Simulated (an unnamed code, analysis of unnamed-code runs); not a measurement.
# hole on Cl: energy with the carrier kept on the first site against fraction of the hop, fitted and tested on a withheld row

System: hole on Cl, 12 Cs, 12 Ni and 36 Cl in the cell. Cell as run: a = 12.332, b = 12.332, c = 11.762 Å, angles 90.0, 90.0, 120.0°, 60 atoms. From the study “Can an added hole hop between Cl atoms in CsNiCl3 (P6_3/mmc)?”.

Method: energies of the points on the straight line between the two relaxed structures, PBEsol+U (Ni d 5.0 eV, Cl p 5.0 eV); PAW set soft_1 (analysis of the unnamed code runs 0.2.0). Settings shared by all rows: cutoff 420 eV, 1×1×1 k-mesh, smearing width 0.01 eV. The cell carries charge +1 in a uniform background. A straight line need not be the lowest path, so the true barrier at this U can be lower, or higher if the ends can still break their symmetry; the top can also fall between the computed points, which would raise it. The magnetic order was assumed and need not be the ground state. The total moment is locked, so a carrier of the other spin direction was not tried. Limits: sampling at the zone centre alone can move energies of charged and open-shell states by tenths of an eV or more in cells of this size; gap and trapping depend on the U chosen (Ni d 5.0 eV, Cl p 5.0 eV); spin–orbit coupling, which can matter with heavy atoms, is left out.

Atoms on the straight line between the two relaxed structures; the second site's minimum lies at 0.000 eV.

Computed values, one withheld:

```tsv
fraction of the hop	energy with the carrier kept on the first site (eV)
0	0.0000
0.125	0.0361
0.25	0.1341
0.375	?
0.5	0.4743
0.625	0.6990
```

What energy with the carrier kept on the first site should the row at fraction of the hop = 0.375 hold? Fit a suitable law to the other rows.

**Law.** A carrier kept on its first site sees a nearly harmonic surface as the atoms move towards the structure of the second site, so its energy rises as λ x² from the minimum, with a cubic term for anharmonicity. In symbols, E = c2 x² + c3 x³, with energy with the carrier kept on the first site in eV.

**Fit.** Least squares on 4 rows gives c2 = 2.35483 and c3 = -0.906587.

```tsv
fraction of the hop	computed	fit	computed − fit
0.125	0.0361	0.03502	0.00108
0.25	0.1341	0.13301	0.00109
0.5	0.4743	0.47538	-0.00108
0.625	0.6990	0.69852	0.00048
```

Carried on to x = 1 the fit gives c2 + c3 = 1.45 eV, an estimate of the reorganisation energy beyond the rows computed; at x = 1/2 it gives 0.475 eV.

**Prediction.** At fraction of the hop = 0.375 the law predicts 0.28334 eV. The computed value is 0.2828 eV, 0.00054 below the prediction (0.2 % of it). The row lies between fitted rows, so this is an interpolation. The miss is smaller than the rms residual of the fit, 0.00097.

Measured cost of this study's runs, whether or not they are used above (unnamed code, PBEsol+U, spin-polarised, CsNiCl3, 60 atoms, k-mesh 1×1×1, cutoff 420 eV), all on 8 threads of Arm Neoverse V2, shared host:

| run | charge | runs | wall time |
| --- | --- | --- | --- |
| relaxation of atoms | 0 | 1 | 63 s |
| relaxation of atoms | +1 | 2 | 9.2 to 10 min each |
| SCF, from a saved state | +1 | 10 | 39 s to 3.3 min each |
| SCF | +1 | 1 | 6.3 min |

Each time is that of one step. Some steps read the files of earlier runs, which need not all be listed here.

[Logs are printed without paths, hosts, clocks, repeated set-up lines and the standing remarks that a program may print on its own settings, such as how far it seeks lower states.]

[Hosts, paths, dates, database ids (printed as entryN), source tags and the programs' standing remarks are cut or masked in the printed files.]
